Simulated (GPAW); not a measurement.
**Mg K ELNES/XANES of MgSe (F-43m) from DFT**

Aim: the dependence of the Mg K near-edge features of MgSe (F-43m) on volume.

Calculated with GPAW 26.7.0; X-ray absorption from dipole matrix elements to empty bands, plane-wave PAW LDA.

**1. Starting point**

Symmetry: F-43m, No. 216, cubic system. The conventional cell has a = 5.938 Å, b = 5.938 Å, c = 5.938 Å, α = 90.00°, β = 90.00°, γ = 90.00°. Se has 4 Mg at 2.57 Å nearest. Nearest to Mg lie 4 Se at 2.57 Å. Farther neighbours and most contacts between anions are not listed.

Structure file:

```cif
data_structure
_symmetry_space_group_name_H-M 'P 1'
_symmetry_Int_Tables_number 1
_cell_length_a 4.1987
_cell_length_b 4.1987
_cell_length_c 4.1987
_cell_angle_alpha 60.000
_cell_angle_beta 60.000
_cell_angle_gamma 60.000
_cell_volume 52.34
loop_
_atom_site_label
_atom_site_type_symbol
_atom_site_fract_x
_atom_site_fract_y
_atom_site_fract_z
_atom_site_occupancy
Se1 Se 0.75000 0.75000 0.75000 1
Mg2 Mg 0.00000 0.00000 0.00000 1
```

**2. Ground state of the crystal**

A plain self-consistent run shows whether there is a gap, which decides the set-up of the core-hole run.

scf.py reads:

```python
import numpy as np
from ase import Atoms
from ase.parallel import parprint, paropen
from gpaw import GPAW, PW, FermiDirac, Mixer, MixerDif, setup_paths
from gpaw.test import gen
setup_paths.insert(0, '.')
gen('Mg', name='nch1s', xcname='LDA', corehole=(1, 0, 0), write_xml=True)
from gpaw.mpi import world
world.barrier()

atoms = Atoms('SeMg',
    cell=[[0, 2.96892769, 2.96892769],
     [2.96892769, 0, 2.96892769],
     [2.96892769, 2.96892769, 0]],
    scaled_positions=[[0.75, 0.75, 0.75],
     [0, 0, 0]],
    pbc=True)
atoms.calc = calc = GPAW(legacy_gpaw=True, mode=PW(430), xc='LDA', setups={1: 'nch1s'},
    kpts={'size': (7, 7, 7), 'gamma': True}, occupations=FermiDirac(0.05),
    charge=0, mixer=Mixer(0.1, 5, 50), maxiter=150,
    convergence={'density': 0.0001}, txt='scf.txt')
energy = atoms.get_potential_energy() + calc.get_reference_energy()
ef = calc.get_fermi_level()
out = dict(energy=energy, fermi=ef, forces=atoms.get_forces().tolist())
parprint(f'all-electron energy {energy:.4f} eV, Fermi level {ef:.4f} eV')
ev = np.array([[calc.get_eigenvalues(k, s) for k in range(len(calc.get_ibz_k_points()))] for s in range(calc.get_number_of_spins())])
out['homo'], out['lumo'], out['counts'] = ev[ev < ef].max(), ev[ev > ef].min(), sorted(set((ev < ef).sum((0, 2)).tolist()))
out['filled'] = (ev[:, 0] < ef).sum(1).tolist()
import json
with paropen('out.json', 'w') as f:
    json.dump(out, f)
```

Command:

```bash
$ OMP_NUM_THREADS=1 mpirun -n 2 gpaw python scf.py
```

Numbers of over 12 decimals in the logs are rounded to 6 here.

The program printed:

```text
Input parameters:
  convergence: {density: 0.0001}
  kpts: {gamma: True,
         size: (7, 7, 7)}
  maxiter: 150
  mixer: {backend: pulay,
          beta: 0.1,
          method: separate,
          nmaxold: 5,
          weight: 50}
  mode: {ecut: 430.0,
         name: pw}
  occupations: {fixmagmom: False,
                name: fermi-dirac,
                width: 0.05}
  setups: {1: nch1s}

Initialize ...

[... PAW data sets ...]

Reference energy: -71444.403657  # eV

Spin-paired calculation

[... convergence settings ...]
Symmetries present (total): 24
  [... symmetry matrices ...]

343 k-points: 7 x 7 x 7 Monkhorst-Pack grid
20 k-points in the irreducible part of the Brillouin zone
       k-points in crystal coordinates                weights
   0:     0.00000000    0.00000000    0.00000000          1/343
   1:     0.14285714    0.14285714    0.00000000          6/343
   2:     0.14285714    0.14285714    0.14285714          8/343
   3:     0.28571429    0.14285714    0.14285714         12/343
   4:     0.28571429    0.28571429    0.00000000          6/343
   5:     0.28571429    0.28571429    0.14285714         24/343
   6:     0.28571429    0.28571429    0.28571429          8/343
   7:     0.42857143   -0.28571429   -0.28571429         12/343
   8:     0.42857143    0.28571429   -0.42857143         48/343
   9:     0.42857143    0.28571429   -0.28571429         24/343
          ...
  19:     0.42857143    0.42857143    0.42857143          8/343

Wave functions: Plane wave expansion
  Cutoff energy: 430.000 eV
  Number of coefficients (min, max): 1046, 1073
  Pulay-stress correction: 0.000000 eV/Ang^3 (de/decut=0.000000)
  Using FFTW library
  Wavefunction extrapolation:
    Improved wavefunction reuse through dual PAW basis

Occupation numbers: Fermi-Dirac:
  width: 0.0500  # eV

Eigensolver
   Davidson(niter=2)

Densities:
  Coarse grid: 21*21*21 grid
  Fine grid: 42*42*42 grid
  Total Charge: 0.000000

Density mixing:
  Method: separate
  Backend: pulay
  Linear mixing parameter: 0.1
  old densities: 5
  Width of damping distribution: 1.1
  Damping of long wavelength oscillations: 50

[... Hamiltonian set-up ...]
Number of atoms: 2
Number of atomic orbitals: 12
Number of bands in calculation: 12
Number of valence electrons: 16
Bands to converge: occupied

... initialized

Initializing position-dependent things.

Density initialized from atomic densities
Creating initial wave functions:
  12 bands from LCAO basis set

                     Se

       Mg

Atomic positions and initial magnetic moments

Positions:
   0 Se     4.453392    4.453392    4.453392    ( 0.0000,  0.0000,  0.0000)
   1 Mg     0.000000    0.000000    0.000000    ( 0.0000,  0.0000,  0.0000)

Unit cell:
           periodic     x           y           z      points  spacing
  1. axis:    yes    0.000000    2.968928    2.968928    21     0.1632
  2. axis:    yes    2.968928    0.000000    2.968928    21     0.1632
  3. axis:    yes    2.968928    2.968928    0.000000    21     0.1632

  Lengths:   4.198698   4.198698   4.198698
  Angles:   60.000000  60.000000  60.000000

Effective grid spacing dv^(1/3) = 0.1781

iter:   1    -8.799729
iter:   2    -8.688614   -1.11  -1.11
iter:   3    -8.490641   -1.27  -1.19
iter:   4    -8.489223   -2.20  -1.58
iter:   5    -8.487275c  -2.85  -1.76
iter:   6    -8.486921c  -3.49  -2.67
iter:   7    -8.486989c  -4.41  -3.10
iter:   8    -8.486859c  -4.85  -2.92
iter:   9    -8.486858c  -5.70  -3.81
iter:  10    -8.486860c  -6.09  -3.76
iter:  11    -8.486859c  -6.57  -3.91
iter:  12    -8.486859c  -7.02  -4.45c
iter:  13    -8.486859c  -7.36  -4.45c
iter:  14    -8.486859c  -7.62c -4.41c

Converged after 14 iterations.

Dipole moment: (3.163825, 3.163825, 3.163825) |e|*Ang

Energy contributions relative to reference atoms: (reference = -71444.403657)

Kinetic:         +9.743224
Potential:       -8.797803
External:        +0.000000
XC:              -9.314783
Entropy (-ST):   -0.000000
Local:           -0.117497
SIC:             +0.000000
--------------------------
Free energy:     -8.486859
Extrapolated:    -8.486859

Showing only first 2 kpts
 Kpt  Band  Eigenvalues  Occupancy
  0     6      1.78641    2.00000
  0     7      1.78641    2.00000
  0     8      4.19865    0.00000
  0     9      8.80263    0.00000

  1     6      1.52793    2.00000
  1     7      1.52793    2.00000
  1     8      5.46540    0.00000
  1     9      8.06035    0.00000

Fermi level: 2.77953

Gap: 2.412 eV
Transition (v -> c):
  (s=0, k=0, n=7, [0.00, 0.00, 0.00]) -> (s=0, k=0, n=8, [0.00, 0.00, 0.00])
No difference between direct/indirect transitions

Forces in eV/Ang:
  0 Se   -0.00000   -0.00000   -0.00000
  1 Mg   -0.00000    0.00000   -0.00000
Scalar-relativistic atomic LDA calculation for Mg (Magnesium, Z=12)
Core hole in 1s state (1s occupation: 2.0)
450 radial gridpoints.
|------------------------------------------------|
|------------------------------------------------|
[... the atom generator's iteration count ...]

Energy contributions:
-------------------------
Kinetic:     +199.421891
XC:           -15.478236
Potential:   -383.390681
-------------------------
Total:       -199.447026

state      eigenvalue         ekin         rmax
-----------------------------------------------
1s^2.0 :   -46.058148    66.987568        0.085
2s^2.0 :    -2.913890     8.631240        0.548
2p^6.0 :    -1.717103     7.802539        0.477
3s^2.0 :    -0.175717     0.684522        2.514
3p^0.0 :    -0.050476     0.349037        3.500
-----------------------------------------------
(units: Bohr and Hartree)

Generating PAW setup
Kinetic energy of the core from tauc = 134.219440
Cutoffs:
rc(s)=2.060
rc(p)=2.050
rc(d)=1.960
rc(vbar)=2.000
rc(comp)=1.950
rc(nct)=2.060

Kinetic energy of the core states: 133.975135
Charge: 0.0
Core electrons: 2.0
Valence electrons: 10.0
Pseudo-core charge: 0.000000
Shape function alpha=2.630
Pseudo-electron charge 2.915379
state    eigenvalue         norm
--------------------------------
2s(2) :    -2.913890     0.147237
3s(2) :    -0.175717     1.006311
2p(6) :    -1.717103     0.101380
3p(0) :    -0.050476     0.993759
*d    :     0.000000
--------------------------------

Diagonalizing with gridspacing h=0.050

state   all-electron     PAW
-------------------------------
2s:      -2.913890    -2.914469
2p:      -1.717103    -1.717995
*d:                    0.032132
*f:                    0.068122
-------------------------------
all-electron energy -71452.8905 eV, Fermi level 2.7795 eV
```

Wall time 6.5 s (2 MPI ranks of Arm Neoverse V1, shared host); peak memory 0.16 GiB.

The mesh shows a gap of 2.41 eV, so the hole is first treated in a charged cell, without the excited electron.

**3. Reference energy of the supercell**

The photon energy needs a difference of total energies, so the cell and mesh of the coming hole run are first run without a hole.

scf.py, as its differences from that of step 2:

```diff
@@ -10,11 +10,17 @@
 
-atoms = Atoms('SeMg',
-    cell=[[0, 2.96892769, 2.96892769],
-     [2.96892769, 0, 2.96892769],
-     [2.96892769, 2.96892769, 0]],
+atoms = Atoms('Se4Mg4',
+    cell=[[0, 0, 5.93785539],
+     [5.93785539, 0, 0],
+     [0, 5.93785539, 0]],
     scaled_positions=[[0.75, 0.75, 0.75],
-     [0, 0, 0]],
+     [0.75, 0.25, 0.25],
+     [0.25, 0.25, 0.75],
+     [0.25, 0.75, 0.25],
+     [0, 0, 0],
+     [0, 0.5, 0.5],
+     [0.5, 0.5, 0],
+     [0.5, 0, 0.5]],
     pbc=True)
-atoms.calc = calc = GPAW(legacy_gpaw=True, mode=PW(430), xc='LDA', setups={1: 'nch1s'},
-    kpts={'size': (7, 7, 7), 'gamma': True}, occupations=FermiDirac(0.05),
+atoms.calc = calc = GPAW(legacy_gpaw=True, mode=PW(430), xc='LDA', setups={4: 'nch1s'},
+    kpts={'size': (3, 3, 3), 'gamma': True}, occupations=FermiDirac(0.02),
     charge=0, mixer=Mixer(0.1, 5, 50), maxiter=150,
```

The program printed:

```text
Input parameters:
  convergence: {density: 0.0001}
  kpts: {gamma: True,
         size: (3, 3, 3)}
  maxiter: 150
  mixer: {backend: pulay,
          beta: 0.1,
          method: separate,
          nmaxold: 5,
          weight: 50}
  mode: {ecut: 430.0,
         name: pw}
  occupations: {fixmagmom: False,
                name: fermi-dirac,
                width: 0.02}
  setups: {4: nch1s}

Initialize ...

[...]
2s(2) :    -2.913890     0.147237
3s(2) :    -0.175717     1.006311
2p(6) :    -1.717103     0.101380
3p(0) :    -0.050476     0.993759
*d    :     0.000000
--------------------------------

Diagonalizing with gridspacing h=0.050

state   all-electron     PAW
-------------------------------
2s:      -2.913890    -2.914469
2p:      -1.717103    -1.717995
*d:                    0.032132
*f:                    0.068122
-------------------------------
all-electron energy -285811.5563 eV, Fermi level 2.4795 eV
[key lines of the parts left out:]
Converged after 15 iterations.
Dipole moment: (-0.000000, -0.000000, -0.000000) |e|*Ang
Free energy:    -33.941637
Fermi level: 2.47954
```

It took 13 s on 2 MPI ranks; peak memory 0.22 GiB; 25 s of CPU time.

Reference energy: -285811.556 eV with the cores included.

[end of part 1 of 3]

[Banner, clock and machine lines of the logs are left out without a mark of their own.]

[Logs are printed without paths, hosts, clocks, repeated set-up lines and the standing remarks that a program may print on its own settings, such as how far it seeks lower states.]

[Hosts, paths, dates, database ids (printed as entryN), source tags and the programs' standing remarks are cut or masked in the printed files.]

[Lists of maxima count a maximum above −3 eV only where it reaches 4 % of the highest in the window and stands out from its surroundings by 2 % of it (1.5 % where it reaches 55 %); shoulders and weaker maxima are passed over, and of the rest the first, up to two pre-edge ones and the few strongest are named.]
